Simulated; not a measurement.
# Phonon-limited resistivity of BaSn5 (P6/mmm)

Wanted: the electron–phonon coupling λ, α²F(ω) and the phonon-limited resistivity of BaSn5 (P6/mmm), on meshes from cheap to dear.

Program: an electronic-structure code. Level of theory: DFT PBEsol, scalar-relativistic, plane waves, PAW. Results are calculated unless marked as measured.

**Measured values to reproduce.**

“Physical properties of single crystalline BaSn5” (2012, arxiv:1201.5861) reports for BaSn5, by relaxation heat capacity (Sn-flux-grown single crystal): Sommerfeld coefficient γ (electronic heat capacity coefficient, normal state in 20 kOe) 10.8 mJ/(mol K²).

### 1. The structure

Symmetry: P6/mmm, No. 191, hexagonal system. Conventional cell: a = 5.387 Å, b = 5.387 Å, c = 7.313 Å, α = 90.00°, β = 90.00°, γ = 120.00°. Nearest to Ba lie 14 Sn at 3.66 to 3.79 Å. Nearest to Sn lie 7 Sn at 2.98 to 3.45 Å and 3 Ba at 3.79 Å. Sn has 12 Sn at 3.45 Å and 2 Ba at 3.66 Å nearest. Farther neighbours are not listed.

### 2. Relaxation

The structure is brought to rest under this functional.

input.yaml reads:

```yaml
crystal:
  lattice:
    - [5.3873463238, 0.0, 0.0]
    - [-2.6936731619, 4.6655787754, 0.0]
    - [0.0, 0.0, 7.31305726]
  atoms:
    - { symbol: Ba, position: [0.0, 0.0, 0.5] }
    - { symbol: Sn, position: [0.66666667, 0.33333333, 0.79599496] }
    - { symbol: Sn, position: [0.0, 0.0, 0.0] }
    - { symbol: Sn, position: [0.66666667, 0.33333333, 0.20400504] }
    - { symbol: Sn, position: [0.33333333, 0.66666667, 0.20400504] }
    - { symbol: Sn, position: [0.33333333, 0.66666667, 0.79599496] }
kpoints:
  mp_grid: { grid: [6, 6, 4] }
hamiltonian:
  xc: pbesol
scf:
  occupations: { method: gaussian, width: 0.1 }
output:
  forces: true
  stress: true
  eigenvalues: true
relax:
  adjacent_minimum: "off"
  f_tol: 0.005
  max_steps: 80
  cell: { stress_tol: 0.05 }
```

On the command line:

```
dft run input.yaml --threads 16 --pin off --max-ram 61440MiB --backend cuda --events-out ev --progress --plain --runs-dir out
```

Numbers of over 12 decimals in the logs are rounded to 6 here.

What it wrote:

```text
Engine: dft, aarch64-unknown-linux-gnu
Pseudopotentials: kind: paw
Pseudopotential: Ba, paw, valence charge 10, recommended cutoff 420 eV (normal), Ba.paw
Pseudopotential: Sn, paw, valence charge 14, recommended cutoff 420 eV (normal), Sn.paw
Functional definition: PBEsol
  exchange = pbesol_x
  correlation = pbesol_c
[...]
Crystal: 6 atoms, lattice volume = 183.814 Å³
Basis set: ecut = 420 eV, 3547 PW (Γ), exchange–correlation on 80×80×100 points (8 copies of the dense FFT grid, shifted against one another)
Bands: 48, of which v1, the nominal top of the filled ones, is band 40 counted from 1 (39 counted from 0)
Symmetry: 24 space group operations
Space group: P6/mmm (ITA 191), of the structure as read, at distance tolerance 5.7e-5 Å
k-points: 21 of 144
Non-local potential: Ba, projectors of the file, l = 0: 3, l = 1: 2, l = 2: 2, l = 3: 2
Non-local potential: Sn, projectors of the file, l = 0: 2, l = 1: 2, l = 2: 2, l = 3: 2
PAW form: soft (Blöchl's): semilocal exchange-correlation on the pseudo side does not see the compensation charge
PAW frozen core: Ba, regenerated for the run's functional, and the local potential with it (the file was generated under x = pbe(κ = 0.804, μ = 0.219515), c = pbe(β = 0.066725))
PAW frozen core: Sn, regenerated for the run's functional, and the local potential with it (the file was generated under x = pbe(κ = 0.804, μ = 0.219515), c = pbe(β = 0.066725))
PAW one-centre angular grid: Ba, 194 points (default); XC on 64 Gauss nodes
PAW one-centre angular grid: Sn, 590 points (default); XC on 64 Gauss nodes
Initial density: superposition of atomic densities (neutral atoms: chi_scale 0, normalization atom), corrected by the library's trained network
Initial wavefunctions: pseudopotential atomic-orbital guess
[...]
Functional: x = pbesol(κ = 0.804, μ = 0.123457), c = pbesol(β = 0.046)
SCF iter   1: F=—  HF=-35613.594792 eV  |F-HF|=—  |Δ(HF+E_count)|=         —  Δρ=3.18e-3  dr2=2.47e-2  ethr=1.77e-3  ⟨swp⟩=10.3  Hψ=5153  notcnv=0
preconditioner: auto → Kerker (q_TF=auto, 2.375 Å⁻¹)  [metal: Δε(μ)=0.025 eV  Ē_g=17.957 eV  σ=0.100 eV  W_gap=0.14  n_scr=40 (ndim 8)  ℏωp=24.2 eV  f_vac=0.000  D(μ)=3.33/eV (n_scr^D=22)]
SCF iter   2: F=—  HF=-35613.587924 eV  |F-HF|=—  |Δ(HF+E_count)|=   6.87e-3  Δρ=1.72e-3  dr2=9.44e-3  ethr=3.08e-5  ⟨swp⟩=2.5  Hψ=2023  notcnv=0
[...]
SCF iter   7: F=-35613.586001 eV  HF=-35613.586001 eV  |F-HF|=1.89e-9  |Δ(HF+E_count)|=   1.54e-7  Δρ=3.34e-6  dr2=2.72e-8  ethr=1.25e-10  ⟨swp⟩=9.9  Hψ=6973  notcnv=0
SCF 1 converged in 7 iterations: F = -35613.586001 eV  dr2 = 2.72e-8
  greatest PAW one-centre occupation: 0.992 electrons in one spin orbital (limit 2), on the Sn atom at site 2 (counted from 0), in its partial waves of l = 2
relax step   1: F+E_penalty+E_count = -35613.58600070 eV  Δ(F+E_penalty+E_count) = +0.000e0 eV  max|allowed force component| = 8.178e-2 eV/Å  Δτ_max = 0.0000 Å  P = -1.771 GPa  Ω = 183.814 Å³  (7 SCF iters, dr2 threshold 1.00e-7 eV, accepted)
[...]
Crystal: 6 atoms, lattice volume = 174.504 Å³
Basis set: ecut = 420 eV, 3425 PW (Γ), exchange–correlation on 80×80×100 points (8 copies of the dense FFT grid, shifted against one another)
[...]
iter 1 solved again at ethr=5.25e-5 eV; its pass at ethr=3.10e-3 eV (dr2=4.20e-2 eV) is discarded
SCF iter   1: F=—  HF=-35613.670519 eV  |F-HF|=—  |Δ(HF+E_count)|=         —  Δρ=2.41e-3  dr2=4.50e-2  ethr=5.25e-5  ⟨swp⟩=1.9  Hψ=5376  notcnv=0
preconditioner: auto → Kerker (q_TF=auto, 2.396 Å⁻¹)  [metal: Δε(μ)=0.062 eV  Ē_g=18.064 eV  σ=0.100 eV  W_gap=0.34  n_scr=40 (ndim 8)  ℏωp=24.8 eV  f_vac=0.000  D(μ)=3.56/eV (n_scr^D=22)]
SCF iter   2: F=—  HF=-35613.664216 eV  |F-HF|=—  |Δ(HF+E_count)|=   6.30e-3  Δρ=1.68e-3  dr2=2.33e-2  ethr=5.25e-5  ⟨swp⟩=1.1  Hψ=1011  notcnv=0
[...]
SCF iter   6: F=-35613.657874 eV  HF=-35613.657874 eV  |F-HF|=9.14e-8  |Δ(HF+E_count)|=   8.86e-7  Δρ=1.02e-5  dr2=2.96e-7  ethr=7.50e-10  ⟨swp⟩=10.5  Hψ=7128  notcnv=0
SCF 2 converged in 6 iterations: F = -35613.657874 eV  dr2 = 2.96e-7
relax step   2: F+E_penalty+E_count = -35613.65787424 eV  Δ(F+E_penalty+E_count) = -7.187e-2 eV  max|allowed force component| = 9.948e-2 eV/Å  Δτ_max = 0.0174 Å  P = +0.207 GPa  Ω = 174.504 Å³  energy of the carried Pulay correction = +1.336e-3 eV  (6 SCF iters, dr2 threshold 6.00e-7 eV, accepted)
[...]
SCF 3 converged in 5 iterations: F = -35613.660424 eV  dr2 = 9.91e-8
relax step   3: F+E_penalty+E_count = -35613.66042443 eV  Δ(F+E_penalty+E_count) = -2.550e-3 eV  max|allowed force component| = 1.971e-2 eV/Å  Δτ_max = 0.0184 Å  P = -0.029 GPa  Ω = 174.586 Å³  energy of the carried Pulay correction = +1.324e-3 eV  (5 SCF iters, dr2 threshold 6.00e-7 eV, accepted)
[...]
relax step   4: F+E_penalty+E_count = -35613.66055264 eV  Δ(F+E_penalty+E_count) = -1.282e-4 eV  max|allowed force component| = 1.514e-3 eV/Å  Δτ_max = 0.0036 Å  P = -0.005 GPa  Ω = 174.646 Å³  energy of the carried Pulay correction = +1.315e-3 eV  (5 SCF iters, dr2 threshold 2.43e-8 eV, accepted)
[...]
SCF 5 converged in 5 iterations: F = -35613.659345 eV  dr2 = 2.08e-11
relax step   5: F+E_penalty+E_count = -35613.65934529 eV  Δ(F+E_penalty+E_count) = +1.207e-3 eV  max|allowed force component| = 1.173e-3 eV/Å  Δτ_max = 0.0000 Å  P = -0.006 GPa  Ω = 174.646 Å³  stress off target by 1.71e-2 GPa  SCF on the basis re-selected at this cell (its energy is not comparable with the rows above)  (5 SCF iters)
[...]
SCF converged after 5 iterations
Free energy (F): -35613.659345 eV
Harris-Foulkes:  -35613.659345 eV  (|F-HF|=1.46e-11)
Internal energy: -35613.640710 eV  (E = F + TS)
E sigma→0 (E₀):  -35613.650028 eV
Entropy (-TS):   -0.018635 eV (-3.106 meV/atom)
Fermi energy:    10.459022 eV
--- Per-component energies (eV) ---
  E_band       = -452.630507
  E_kinetic    = 1106.155114
  E_local      = -5199.735797  (includes V_loc(G=0)·N_el)
  E_nonlocal   = -94.977200
  E_hartree    = 3082.965338
  E_xc         = -2065.864889
  E_vxc        = -623.643243  (∫ρ·V_xc dr)
  E_paw        = -25463.349978  (= ΣΔE_a)
  E_vpaw       = -1806.360124  (= ΣTr[D̂ρ^β])
  E_aug_tail   = -0.000004  (compensation charges beyond the density's cutoff)
  E_ewald      = -6980.408926
  E_core_change = 1.575632  (= ΣΔE_core)
  E_smearing   = -0.018635  (= −TS)
  E_closure    = 0.000000  (closes the sum)
  Σ components = -35613.659345   (vs F -35613.659345, Δ=0.00e0)
--- Forces (eV/Å), atoms counted from 1 ---
  atom   1  Ba    -0.00000000     0.00000000     0.00000000
  atom   2  Sn    -0.00000000    -0.00000000     0.00117286
  atom   3  Sn     0.00000000     0.00000000     0.00000000
  atom   4  Sn    -0.00000000     0.00000000    -0.00117286
  atom   5  Sn     0.00000000    -0.00000000    -0.00117286
  atom   6  Sn     0.00000000    -0.00000000     0.00117286
  max |Σ_I F_I| component: 2.78e-17 eV/Å
--- Stress (GPa, compression-positive) ---
       -0.000616       0.000000      -0.000000
        0.000000      -0.000616       0.000000
       -0.000000       0.000000      -0.017132
  P = ⅓ Tr σ = -0.0061 GPa (-0.061 kbar)
--- Band table (eV; the first three rows and the last of 21) ---
  k-point 0: bands = [... 36 lower, 7.7644, 8.7760, 8.7760, 9.7023, 9.7023, 10.5355, 10.9824, 10.9824, ... 4 higher]
  k-point 1: bands = [... 36 lower, 7.8960, 8.6151, 8.6151, 9.2997, 9.2997, 10.0217, 11.3520, 11.5168, ... 4 higher]
  k-point 2: bands = [... 36 lower, 8.4854, 8.4854, 8.8463, 8.8524, 8.8524, 9.0300, 11.5269, 12.3658, ... 4 higher]
  k-point 20: bands = [... 36 lower, 9.3498, 9.3498, 9.9083, 9.9083, 11.0753, 11.0753, 11.0955, 12.9200, ... 4 higher]
--- Relaxed structure (4 steps of the walk, 4 accepted, 1 SCFs on fresh bases) ---
  F+E_penalty+E_count = -35613.65934529 eV   max|allowed force component| = 1.173e-3 eV/Å   (the final SCF, on the basis selected at the relaxed cell)
  cell:  # Å, volume = 174.6462 Å³
    - [5.356574, 0.0, 0.0]
    - [-2.678287, 4.638929, 0.0]
    - [0.0, 0.0, 7.028364]
  atoms:
    - { symbol: Ba, position: [0, 0, 0.500000] }
    - { symbol: Sn, position: [0.666667, 0.333333, 0.791594] }
    - { symbol: Sn, position: [0, 0, 0.0] }
    - { symbol: Sn, position: [0.666667, 0.333333, 0.208406] }
    - { symbol: Sn, position: [0.333333, 0.666667, 0.208406] }
    - { symbol: Sn, position: [0.333333, 0.666667, 0.791594] }
```

Run time: 4 s. Hardware: 1 × NVIDIA GB200 with 16 threads of Arm Neoverse V2, shared host; peak memory 1.2 GiB.

Relaxation path:

| step | energy less that of the first step (eV) | largest force component (eV/Å) | pressure (GPa) | volume (Å³) |
| --- | --- | --- | --- | --- |
| 1 | 0.0000 | 0.0818 | -1.77 | 183.81 |
| 2 | -0.0719 | 0.0995 | 0.21 | 174.50 |
| 3 | -0.0744 | 0.0197 | -0.03 | 174.59 |
| 4 | -0.0746 | 0.0015 | 0.00 | 174.65 |
| 5 | -0.0733 | 0.0012 | -0.01 | 174.65 |

The log counts 1 steps on a newly chosen plane-wave basis, not all of them marked here; energy and pressure can jump at such steps.

The run keeps the 24 symmetry operations that it works with, so distortions that break them were not tested.

| conventional cell, symmetrised | before | after | change |
| --- | --- | --- | --- |
| a (Å) | 5.387 | 5.357 | -0.6 % |
| b (Å) | 5.387 | 5.357 | -0.6 % |
| c (Å) | 7.313 | 7.028 | -3.9 % |
| volume (Å³/atom) | 30.64 | 29.11 | -5.0 % |

The atoms that moved most (Å, as changes of fractional coordinates times the final cell):

| atom | dx | dy | dz | length |
| --- | --- | --- | --- | --- |
| Sn4 | 0.000 | 0.000 | 0.031 | 0.031 |
| Sn5 | 0.000 | 0.000 | 0.031 | 0.031 |
| Sn2 | 0.000 | 0.000 | -0.031 | 0.031 |
| Sn6 | 0.000 | 0.000 | -0.031 | 0.031 |

This step gave:

```
pressure          : -0.006122 GPa
volume per atom   : 29.11 Å³
metallic on mesh  : yes
gap on the k-mesh : 0 eV
```

The largest force is now 0.0012 eV/Å and the largest stress component 0.017 GPa.

### 3. Relaxing tightly for phonons

Phonons are second derivatives about the minimum, so the remaining forces must be small: the thresholds are tightened.

input.yaml reads:

```yaml
crystal:
  lattice:
    - [5.3565737155, 0.0, 0.0]
    - [-2.6782868578, 4.6389289149, 0.0]
    - [0.0, 0.0, 7.0283642613]
  atoms:
    - { symbol: Ba, position: [0.0, 0.0, 0.5] }
    - { symbol: Sn, position: [0.6666666667, 0.3333333333, 0.7915938716] }
    - { symbol: Sn, position: [0.0, 0.0, 0.0] }
    - { symbol: Sn, position: [0.6666666667, 0.3333333333, 0.2084061284] }
    - { symbol: Sn, position: [0.3333333333, 0.6666666667, 0.2084061284] }
    - { symbol: Sn, position: [0.3333333333, 0.6666666667, 0.7915938716] }
kpoints:
  mp_grid: { grid: [6, 6, 4] }
hamiltonian:
  xc: pbesol
scf:
  occupations: { method: methfessel_paxton, width: 0.2 }
output:
  forces: true
  stress: true
  eigenvalues: true
relax:
  adjacent_minimum: "off"
  f_tol: 0.001
  max_steps: 60
  cell: { stress_tol: 0.01 }
```

What it wrote:

```text
[the first part of the log is left out]
  E_closure    = 0.000000  (closes the sum)
  Σ components = -35613.653197   (vs F -35613.653197, Δ=0.00e0)
--- Forces (eV/Å), atoms counted from 1 ---
  atom   1  Ba     0.00000000     0.00000000     0.00000000
  atom   2  Sn     0.00000000     0.00000000     0.00001227
  atom   3  Sn    -0.00000000     0.00000000     0.00000000
  atom   4  Sn    -0.00000000    -0.00000000    -0.00001227
  atom   5  Sn     0.00000000     0.00000000    -0.00001227
[...]
--- Relaxed structure (3 steps of the walk, 3 accepted, 1 SCFs on fresh bases) ---
[...]
cell:  # Å, volume = 174.6183 Å³
    - [5.356247, 2.8865725821729816e-11, 0.0]
    - [-2.678124, 4.638646, 0.0]
    - [0.0, 0.0, 7.028100]
  atoms:
    - { symbol: Ba, position: [0, 0, 0.5] }
    - { symbol: Sn, position: [0.666667, 0.333333, 0.791689] }
    - { symbol: Sn, position: [0, 0, 0] }
    - { symbol: Sn, position: [0.666667, 0.333333, 0.208311] }
    - { symbol: Sn, position: [0.333333, 0.666667, 0.208311] }
    - { symbol: Sn, position: [0.333333, 0.666667, 0.791689] }
[key lines of the parts left out:]
P = ⅓ Tr σ = -0.0000 GPa (-0.000 kbar)
```

Run time: 3.4 s. Hardware: 1 × NVIDIA GB200 with 16 threads; peak memory 1.1 GiB; 6.2 s of CPU time.

Little changed from the start: no atom moved by 0.005 Å and no cell edge by 0.1 %.

This step gave:

| Quantity | Value |
| --- | --- |
| pressure | -5.19e-6 GPa |
| volume per atom | 29.10 Å³ |

The largest force is now 1.2e-5 eV/Å and the largest stress component 1.4e-4 GPa, small enough for phonons.

(Part 1 of 3 ends here.)

[Logs are printed without paths, hosts, clocks, repeated set-up lines and the standing remarks that a program may print on its own settings, such as how far it seeks lower states.]

[Hosts, paths, dates, database ids (printed as entryN), source tags and the programs' standing remarks are cut or masked in the printed files.]
